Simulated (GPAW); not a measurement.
# MgSe (Fm-3m): the Se K absorption edge

Aim: the near-edge shape at the Se K edge of MgSe (Fm-3m), and what the core hole does to it.

Program: GPAW 26.7.0. Level of theory: X-ray absorption from dipole matrix elements to empty bands, plane-wave PAW revPBE. Results are calculated unless marked as measured.

The database entry behind the starting cell differs from later determinations by our own check (0.1 to 0.3 % short, probably kX units), so it need not match the best structure at ambient conditions.

### 1. Starting point

It takes space group Fm-3m (No. 225, cubic). Conventional cell: a = 5.451 Å, b = 5.451 Å, c = 5.451 Å, α = 90.00°, β = 90.00°, γ = 90.00°. Nearest to Se lie 6 Mg at 2.73 Å. Nearest to Mg lie 6 Se at 2.73 Å. Farther neighbours and most contacts between anions are not listed.

Coordinates:

```cif
data_structure
_symmetry_space_group_name_H-M 'P 1'
_symmetry_Int_Tables_number 1
_cell_length_a 3.8544
_cell_length_b 3.8544
_cell_length_c 3.8544
_cell_angle_alpha 60.000
_cell_angle_beta 60.000
_cell_angle_gamma 60.000
_cell_volume 40.49
loop_
_atom_site_label
_atom_site_type_symbol
_atom_site_fract_x
_atom_site_fract_y
_atom_site_fract_z
_atom_site_occupancy
Se1 Se 0.50000 0.50000 0.50000 1
Mg2 Mg 0.00000 0.00000 0.00000 1
```

### 2. Ground state of the crystal

A plain self-consistent run shows whether there is a gap, which decides the set-up of the core-hole run.

scf.py reads:

```python
import numpy as np
from ase import Atoms
from ase.parallel import parprint, paropen
from gpaw import GPAW, PW, FermiDirac, Mixer, MixerDif, setup_paths
from gpaw.test import gen
setup_paths.insert(0, '.')
gen('Se', name='nch1s', xcname='revPBE', corehole=(1, 0, 0), write_xml=True)
from gpaw.mpi import world
world.barrier()

atoms = Atoms('SeMg',
    cell=[[0, 2.7255, 2.7255],
     [2.7255, 0, 2.7255],
     [2.7255, 2.7255, 0]],
    scaled_positions=[[0.5, 0.5, 0.5],
     [0, 0, 0]],
    pbc=True)
atoms.calc = calc = GPAW(legacy_gpaw=True, mode=PW(430, force_complex_dtype=True), xc='revPBE', setups={0: 'nch1s'},
    kpts={'size': (8, 8, 8), 'gamma': True}, occupations=FermiDirac(0.05),
    charge=0, mixer=Mixer(0.1, 5, 50), maxiter=150,
    convergence={'density': 0.0001, 'eigenstates': 1e-6}, txt='scf.txt')
energy = atoms.get_potential_energy() + calc.get_reference_energy()
ef = calc.get_fermi_level()
out = dict(energy=energy, fermi=ef, forces=atoms.get_forces().tolist())
parprint(f'all-electron energy {energy:.4f} eV, Fermi level {ef:.4f} eV')
ev = np.array([[calc.get_eigenvalues(k, s) for k in range(len(calc.get_ibz_k_points()))] for s in range(calc.get_number_of_spins())])
out['homo'], out['lumo'], out['counts'] = ev[ev < ef].max(), ev[ev > ef].min(), sorted(set((ev < ef).sum((0, 2)).tolist()))
out['filled'] = (ev[:, 0] < ef).sum(1).tolist()
import json
with paropen('out.json', 'w') as f:
    json.dump(out, f)
```

Launch:

```
> OMP_NUM_THREADS=1 mpirun -n 4 gpaw python scf.py
```

Numbers of over 12 decimals in the logs are rounded to 6 here.

The program printed:

```text
Input parameters:
  convergence: {density: 0.0001,
                eigenstates: 1e-06}
  kpts: {gamma: True,
         size: (8, 8, 8)}
  maxiter: 150
  mixer: {backend: pulay,
          beta: 0.1,
          method: separate,
          nmaxold: 5,
          weight: 50}
  mode: {ecut: 430.0,
         force_complex_dtype: True,
         name: pw}
  occupations: {fixmagmom: False,
                name: fermi-dirac,
                width: 0.05}
  setups: {0: nch1s}
  xc: revPBE

Initialize ...

[... PAW data sets ...]

Reference energy: -71559.966176  # eV

Spin-paired calculation

[... convergence settings ...]
Symmetries present (total): 48
  [... symmetry matrices ...]

512 k-points: 8 x 8 x 8 Monkhorst-Pack grid + [1/16,1/16,1/16]
29 k-points in the irreducible part of the Brillouin zone
       k-points in crystal coordinates                weights
   0:     0.00000000    0.00000000    0.00000000          1/512
   1:     0.12500000    0.12500000    0.00000000          6/512
   2:     0.12500000    0.12500000    0.12500000          8/512
   3:     0.25000000    0.12500000    0.12500000         12/512
   4:     0.25000000    0.25000000    0.00000000          6/512
   5:     0.25000000    0.25000000    0.12500000         24/512
   6:     0.25000000    0.25000000    0.25000000          8/512
   7:     0.37500000    0.25000000   -0.37500000         24/512
   8:     0.37500000    0.25000000    0.12500000         24/512
   9:     0.37500000    0.25000000    0.25000000         24/512
          ...
  28:     0.50000000    0.50000000    0.50000000          4/512

Wave functions: Plane wave expansion
  Cutoff energy: 430.000 eV
  Number of coefficients (min, max): 790, 869
  Pulay-stress correction: 0.000000 eV/Ang^3 (de/decut=0.000000)
  Using FFTW library
  Wavefunction extrapolation:
    Improved wavefunction reuse through dual PAW basis

Occupation numbers: Fermi-Dirac:
  width: 0.0500  # eV

Eigensolver
   Davidson(niter=2)

Densities:
  Coarse grid: 20*20*20 grid
  Fine grid: 40*40*40 grid
  Total Charge: 0.000000

Density mixing:
  Method: separate
  Backend: pulay
  Linear mixing parameter: 0.1
  old densities: 5
  Width of damping distribution: 1.1
  Damping of long wavelength oscillations: 50

[... Hamiltonian set-up ...]
Number of atoms: 2
Number of atomic orbitals: 12
Number of bands in calculation: 12
Number of valence electrons: 16
Bands to converge: occupied

... initialized

Initializing position-dependent things.

Density initialized from atomic densities
Creating initial wave functions:
  12 bands from LCAO basis set

                Se

       Mg

Atomic positions and initial magnetic moments

Positions:
   0 Se     2.725500    2.725500    2.725500    ( 0.0000,  0.0000,  0.0000)
   1 Mg     0.000000    0.000000    0.000000    ( 0.0000,  0.0000,  0.0000)

Unit cell:
           periodic     x           y           z      points  spacing
  1. axis:    yes    0.000000    2.725500    2.725500    20     0.1574
  2. axis:    yes    2.725500    0.000000    2.725500    20     0.1574
  3. axis:    yes    2.725500    2.725500    0.000000    20     0.1574

  Lengths:   3.854439   3.854439   3.854439
  Angles:   60.000000  60.000000  60.000000

Effective grid spacing dv^(1/3) = 0.1717

iter:   1    -7.226212
iter:   2    -7.166521   -0.65  -1.18
iter:   3    -7.043210   -1.16  -1.25
iter:   4    -7.047692   -1.88  -1.68
iter:   5    -7.056577   -2.12  -1.78
iter:   6    -7.055707   -2.75  -2.45
iter:   7    -7.055837c  -4.19  -2.90
iter:   8    -7.055594c  -4.70  -2.80
iter:   9    -7.055597c  -5.89  -3.67
iter:  10    -7.055599c  -5.94  -3.75
iter:  11    -7.055596c  -6.77c -3.76
iter:  12    -7.055596c  -7.28c -4.31c

Converged after 12 iterations.

Dipole moment: (0.000000, 0.000000, 0.000000) |e|*Ang

Energy contributions relative to reference atoms: (reference = -71559.966176)

Kinetic:        +11.853046
Potential:       -9.859209
External:        +0.000000
XC:              -8.970881
Entropy (-ST):   -0.000000
Local:           -0.078552
SIC:             +0.000000
--------------------------
Free energy:     -7.055596
Extrapolated:    -7.055596

Showing only first 2 kpts
 Kpt  Band  Eigenvalues  Occupancy
  0     6      5.03436    2.00000
  0     7      5.03436    2.00000
  0     8      7.78041    0.00000
  0     9     12.48553    0.00000

  1     6      4.68316    2.00000
  1     7      4.68317    2.00000
  1     8      9.12521    0.00000
  1     9     12.71413    0.00000

Fermi level: 5.98674

Gap: 1.938 eV
Transition (v -> c):
  (s=0, k=0, n=7, [0.00, 0.00, 0.00]) -> (s=0, k=24, n=8, [0.50, 0.50, 0.00])
Direct/indirect transitions are different
Direct gap: 2.746 eV
Transition at: (s=0, k=0, n=7, [0.00, 0.00, 0.00])

Forces in eV/Ang:
  0 Se    0.00000   -0.00000   -0.00000
  1 Mg   -0.00000   -0.00000   -0.00000
Scalar-relativistic atomic revPBE calculation for Se (Selenium, Z=34)
Core hole in 1s state (1s occupation: 2.0)
600 radial gridpoints.
|------------------------------------------------|
|------------------------------------------------|
[... the atom generator's iteration count ...]

Energy contributions:
-------------------------
Kinetic:    +2477.971916
XC:           -87.964052
Potential:  -4819.436766
-------------------------
Total:      -2429.428902

state      eigenvalue         ekin         rmax
-----------------------------------------------
1s^2.0 :  -459.271306   587.321016        0.029
2s^2.0 :   -59.039756   114.360491        0.164
2p^6.0 :   -51.947080   111.146233        0.132
3s^2.0 :    -7.844713    26.896934        0.502
3p^6.0 :    -5.622153    24.298796        0.500
3d^10.0:    -1.950171    19.203184        0.453
4s^2.0 :    -0.632740     3.600676        1.515
4p^4.0 :    -0.237876     2.227917        1.813
-----------------------------------------------
(units: Bohr and Hartree)

Generating PAW setup
Kinetic energy of the core from tauc = 2492.509997644418
Cutoffs:
rc(s)=1.600
rc(p)=1.900
rc(d)=1.600
rc(vbar)=1.440
rc(comp)=1.600
rc(nct)=1.900

Kinetic energy of the core states: 2461.858897
Charge: 0.0
Core electrons: 28.0
Valence electrons: 6.0
Pseudo-core charge: 1.075173
Shape function alpha=3.906
Pseudo-electron charge 7.361945
state    eigenvalue         norm
--------------------------------
4s(2) :    -0.632740     1.089437
*s    :     0.367260
4p(4) :    -0.237876     1.026974
*p    :     0.762124
*d    :     0.000000
--------------------------------

Diagonalizing with gridspacing h=0.050

state   all-electron     PAW
-------------------------------
4s:      -0.632740    -0.633239
4p:      -0.237876    -0.238247
*d:                    0.036915
*f:                    0.071179
-------------------------------
all-electron energy -71567.0218 eV, Fermi level 5.9867 eV
```

The job ended after 5.2 s (4 MPI ranks of Intel Xeon Platinum 8488C (Sapphire Rapids), shared host; peak memory 0.17 GiB; 19 s of CPU time).

The mesh shows a gap of 1.94 eV, so the hole is first treated in a charged cell, without the excited electron.

### 3. Spectrum without a core hole, Se atom 1

This cheap baseline ignores the attraction of the hole: it shows the absorber's empty states as they are in the ground state. The data set with a hole of occupation 0 only carries the core orbital.

The absorber has 6 Mg at 2.73 Å (octahedral, site symmetry m-3m).

xas.py reads:

```python
import numpy as np
from ase import Atoms
from ase.parallel import parprint, paropen
from gpaw import GPAW, PW, FermiDirac, Mixer, MixerDif, setup_paths
from gpaw.test import gen
setup_paths.insert(0, '.')
gen('Se', name='nch1s', xcname='revPBE', corehole=(1, 0, 0), write_xml=True)
from gpaw.mpi import world
world.barrier()

atoms = Atoms('SeMg',
    cell=[[0, 2.7255, 2.7255],
     [2.7255, 0, 2.7255],
     [2.7255, 2.7255, 0]],
    scaled_positions=[[0.5, 0.5, 0.5],
     [0, 0, 0]],
    pbc=True)
atoms.calc = calc = GPAW(legacy_gpaw=True, mode=PW(430, force_complex_dtype=True), xc='revPBE', setups={0: 'nch1s'},
    kpts={'size': (8, 8, 8), 'gamma': True}, occupations=FermiDirac(0.02),
    charge=0, mixer=Mixer(0.1, 5, 50), maxiter=150,
    convergence={'density': 0.0001, 'eigenstates': 1e-6}, txt='scf.txt')
energy = atoms.get_potential_energy() + calc.get_reference_energy()
ef = calc.get_fermi_level()
out = dict(energy=energy, fermi=ef, forces=atoms.get_forces().tolist())
parprint(f'all-electron energy {energy:.4f} eV, Fermi level {ef:.4f} eV')
ev = np.array([[calc.get_eigenvalues(k, s) for k in range(len(calc.get_ibz_k_points()))] for s in range(calc.get_number_of_spins())])
out['homo'], out['lumo'], out['counts'] = ev[ev < ef].max(), ev[ev > ef].min(), sorted(set((ev < ef).sum((0, 2)).tolist()))
out['filled'] = (ev[:, 0] < ef).sum(1).tolist()

from ase.units import Ha
from gpaw.xas import dipole_matrix_elements
nb = int(calc.get_number_of_electrons() / 2) + 27
top = nb
nscf = calc.fixed_density(kpts={'size': (6, 6, 6), 'gamma': True},
    convergence={'eigenstates': 1.0}, txt='nscf.txt')
nscf.diagonalize_full_hamiltonian(nbands=nb)
cell = atoms.cell.array
ops = [cell.T @ U.T @ np.linalg.inv(cell.T) for U in nscf.wfs.kd.symmetry.op_scc]
filled = [8]  # bands filled in the ground state, by spin
E = np.arange(-25, 34, 0.1)
fwhm = np.interp(E, [4, 25], [2.33, 3.5])
Y, X, zero, highest = 0, 0, 1e9, 1e9
for spin in range(nscf.get_number_of_spins()):
    wfs = nscf.wfs
    mine = wfs.bd.get_slice()  # this rank's bands
    A = dipole_matrix_elements(wfs.setups[0])
    eps = np.zeros((wfs.kd.nibzkpts, nb))
    d = np.zeros((3, A.shape[1], wfs.kd.nibzkpts, nb), complex)
    for kpt in wfs.kpt_u:
        if kpt.s == spin and 0 in kpt.P_ani:
            eps[kpt.k, mine] = kpt.eps_n * Ha
            d[:, :, kpt.k, mine] = (kpt.weight * wfs.nspins / 2) ** 0.5 * np.inner(A, kpt.P_ani[0])
    world.sum(eps)
    world.sum(d)
    T = np.einsum('amkn,bmkn->abkn', d, d.conj()).real
    T = sum(np.einsum('ai,ijkn,bj->abkn', R, T, R) for R in ops) / len(ops)
    empty = np.ones_like(eps, bool) & (np.arange(nb) >= filled[spin])
    zero, highest = min(zero, eps[empty].min()), min(highest, eps[:, top - 1].min())
    lines = [(eps, T, empty)] if spin == 0 else lines + [(eps, T, empty)]
for eps, T, empty in lines:
    f = np.einsum('aakn->akn', T).reshape(3, -1)
    x = eps.ravel() - zero
    w = np.interp(x, E, fwhm) / 2.35482
    g = np.exp(-0.5 * ((E[:, None] - x) / w) ** 2) / (w * (2 * np.pi) ** 0.5)
    Y = Y + (f * empty.ravel()) @ g.T
    X = X + (f * ~empty.ravel()) @ g.T
out.update(E=E.round(2).tolist(), xas=Y.tolist(), xes=X.tolist(), zero=zero, valid=highest - zero, nk=len(eps), nb=nb)
for i in range(0, len(E), 10):
    parprint(f'{E[i]:7.2f}', *(f'{v:10.3e}' for v in Y[:, i]))
import json
with paropen('out.json', 'w') as f:
    json.dump(out, f)
```

Launch:

```
> OMP_NUM_THREADS=1 mpirun -n 4 gpaw python xas.py
```

The program printed:

```text
Input parameters:
  convergence: {density: 0.0001,
                eigenstates: 1e-06}
  kpts: {gamma: True,
         size: (8, 8, 8)}
  maxiter: 150
  mixer: {backend: pulay,
          beta: 0.1,
          method: separate,
          nmaxold: 5,
          weight: 50}
  mode: {ecut: 430.0,
         force_complex_dtype: True,
         name: pw}
  occupations: {fixmagmom: False,
                name: fermi-dirac,
[...]
*p    :     0.762124
*d    :     0.000000
--------------------------------

Diagonalizing with gridspacing h=0.050

state   all-electron     PAW
-------------------------------
4s:      -0.632740    -0.633239
4p:      -0.237876    -0.238247
*d:                    0.036915
*f:                    0.071179
-------------------------------
all-electron energy -71567.0218 eV, Fermi level 5.6937 eV
[...]
32.00  7.271e-08  7.271e-08  7.271e-08
  33.00  6.936e-08  6.936e-08  6.936e-08
[key lines of the parts left out:]
Converged after 12 iterations.
Dipole moment: (0.000000, 0.000000, 0.000000) |e|*Ang
Free energy:     -7.055596
Fermi level: 5.69372
```

Run time: 8.8 s. Hardware: 4 MPI ranks; peak memory 0.25 GiB; 34 s of CPU time.

The Se K spectrum, Se atom 1, no core hole (energy from the lowest empty level; intensity scaled to a mean of 1 over the first 20 eV):

| E (eV) | intensity |
| --- | --- |
| -2.0 | 0.00 |
| -1.5 | 0.00 |
| -1.0 | 0.01 |
| -0.5 | 0.02 |
| 0.0 | 0.04 |
| 0.5 | 0.09 |
| 1.0 | 0.17 |
| 1.5 | 0.30 |
| 2.0 | 0.45 |
| 2.5 | 0.62 |
| 3.0 | 0.77 |
| 3.5 | 0.89 |
| 4.0 | 0.98 |
| 4.5 | 1.03 |
| 5.0 | 1.09 |
| 5.5 | 1.22 |
| 6.0 | 1.42 |
| 6.5 | 1.64 |
| 7.0 | 1.78 |
| 7.5 | 1.75 |
| 8.0 | 1.60 |
| 8.5 | 1.43 |
| 9.0 | 1.31 |
| 9.5 | 1.25 |
| 10.0 | 1.22 |
| 10.5 | 1.16 |
| 11.0 | 1.08 |
| 11.5 | 0.97 |
| 12.0 | 0.87 |
| 12.5 | 0.78 |
| 13.0 | 0.71 |
| 13.5 | 0.66 |
| 14.0 | 0.63 |
| 14.5 | 0.66 |
| 15.0 | 0.77 |
| 15.5 | 0.94 |
| 16.0 | 1.13 |
| 16.5 | 1.29 |
| 17.0 | 1.37 |
| 17.5 | 1.34 |
| 18.0 | 1.23 |
| 18.5 | 1.07 |
| 19.0 | 0.91 |
| 19.5 | 0.78 |
| 20.0 | 0.71 |
| 20.5 | 0.69 |
| 21.0 | 0.71 |
| 21.5 | 0.75 |
| 22.0 | 0.79 |
| 22.5 | 0.82 |
| 23.0 | 0.82 |
| 23.5 | 0.79 |
| 24.0 | 0.74 |
| 24.5 | 0.69 |
| 25.0 | 0.63 |
| 25.5 | 0.60 |
| 26.0 | 0.60 |
| 26.5 | 0.63 |
| 27.0 | 0.68 |
| 27.5 | 0.75 |
| 28.0 | 0.83 |
| 28.5 | 0.89 |
| 29.0 | 0.94 |
| 29.5 | 0.96 |
| 30.0 | 0.95 |
| 30.5 | 0.91 |
| 31.0 | 0.86 |
| 31.5 | 0.79 |

Main maxima below 30 eV (height): 7.2 eV (1.78), 17.2 eV (1.37), 22.8 eV (0.82) and 29.6 eV (0.96). A K edge sees empty p states on the absorber.

The same matrix elements for filled bands give the Se K emission of Se atom 1 (ground-state approximation; energy from the lowest empty level, largest value 1):

| E (eV) | emission |
| --- | --- |
| -24.00 | 0.00 |
| -23.25 | 0.00 |
| -22.50 | 0.00 |
| -21.75 | 0.00 |
| -21.00 | 0.00 |
| -20.25 | 0.00 |
| -19.50 | 0.00 |
| -18.75 | 0.00 |
| -18.00 | 0.00 |
| -17.25 | 0.00 |
| -16.50 | 0.00 |
| -15.75 | 0.00 |
| -15.00 | 0.00 |
| -14.25 | 0.00 |
| -13.50 | 0.00 |
| -12.75 | 0.00 |
| -12.00 | 0.00 |
| -11.25 | 0.00 |
| -10.50 | 0.00 |
| -9.75 | 0.00 |
| -9.00 | 0.00 |
| -8.25 | 0.03 |
| -7.50 | 0.10 |
| -6.75 | 0.26 |
| -6.00 | 0.43 |
| -5.25 | 0.59 |
| -4.50 | 0.76 |
| -3.75 | 0.95 |
| -3.00 | 0.98 |
| -2.25 | 0.73 |
| -1.50 | 0.37 |
| -0.75 | 0.12 |
| 0.00 | 0.02 |
| 0.75 | 0.00 |
| 1.50 | 0.00 |
| 2.25 | 0.00 |
| 3.00 | 0.00 |

Emission maxima: -3.2 eV (1.00).

### 4. Supercell without a hole, the energy reference

The photon energy needs a difference of total energies, so the cell and mesh of the coming hole run are first run without a hole.

Edit scf.py of step 2 so:

```diff
@@ -10,11 +10,17 @@
 
-atoms = Atoms('SeMg',
-    cell=[[0, 2.7255, 2.7255],
-     [2.7255, 0, 2.7255],
-     [2.7255, 2.7255, 0]],
+atoms = Atoms('Se4Mg4',
+    cell=[[0, -5.451, 0],
+     [-5.451, 0, 0],
+     [0, 0, -5.451]],
     scaled_positions=[[0.5, 0.5, 0.5],
-     [0, 0, 0]],
+     [0, 0.5, 0],
+     [0.5, 0, 0],
+     [0, 0, 0.5],
+     [0, 0, 0],
+     [0.5, 0, 0.5],
+     [0, 0.5, 0.5],
+     [0.5, 0.5, 0]],
     pbc=True)
 atoms.calc = calc = GPAW(legacy_gpaw=True, mode=PW(430, force_complex_dtype=True), xc='revPBE', setups={0: 'nch1s'},
-    kpts={'size': (8, 8, 8), 'gamma': True}, occupations=FermiDirac(0.05),
+    kpts={'size': (4, 4, 4), 'gamma': True}, occupations=FermiDirac(0.02),
     charge=0, mixer=Mixer(0.1, 5, 50), maxiter=150,
```

Launch:

```
> OMP_NUM_THREADS=1 mpirun -n 4 gpaw python scf.py
```

The program printed:

```text
Input parameters:
  convergence: {density: 0.0001,
                eigenstates: 1e-06}
  kpts: {gamma: True,
         size: (4, 4, 4)}
  maxiter: 150
  mixer: {backend: pulay,
          beta: 0.1,
          method: separate,
          nmaxold: 5,
          weight: 50}
  mode: {ecut: 430.0,
         force_complex_dtype: True,
         name: pw}
  occupations: {fixmagmom: False,
                name: fermi-dirac,
[...]
4s(2) :    -0.632740     1.089437
*s    :     0.367260
4p(4) :    -0.237876     1.026974
*p    :     0.762124
*d    :     0.000000
--------------------------------

Diagonalizing with gridspacing h=0.050

state   all-electron     PAW
-------------------------------
4s:      -0.632740    -0.633239
4p:      -0.237876    -0.238247
*d:                    0.036915
*f:                    0.071179
-------------------------------
all-electron energy -286268.0848 eV, Fermi level 5.6938 eV
[key lines of the parts left out:]
Converged after 13 iterations.
Dipole moment: (-0.000000, -0.000000, -0.000000) |e|*Ang
Free energy:    -28.222702
Fermi level: 5.69379
```

It took 9.9 s on 4 MPI ranks; peak memory 0.19 GiB; 38 s of CPU time.

Reference energy: -286268.085 eV with the cores included.

(Continued in part 2 of 3.)

[Banner, clock and machine lines of the logs are left out without a mark of their own.]

[Logs are printed without paths, hosts, clocks, repeated set-up lines and the standing remarks that a program may print on its own settings, such as how far it seeks lower states.]

[Hosts, paths, dates, database ids (printed as entryN), source tags and the programs' standing remarks are cut or masked in the printed files.]

[Lists of maxima count a maximum above −3 eV only where it reaches 4 % of the highest in the window and stands out from its surroundings by 2 % of it (1.5 % where it reaches 55 %); shoulders and weaker maxima are passed over, and of the rest the first, up to two pre-edge ones and the few strongest are named.]
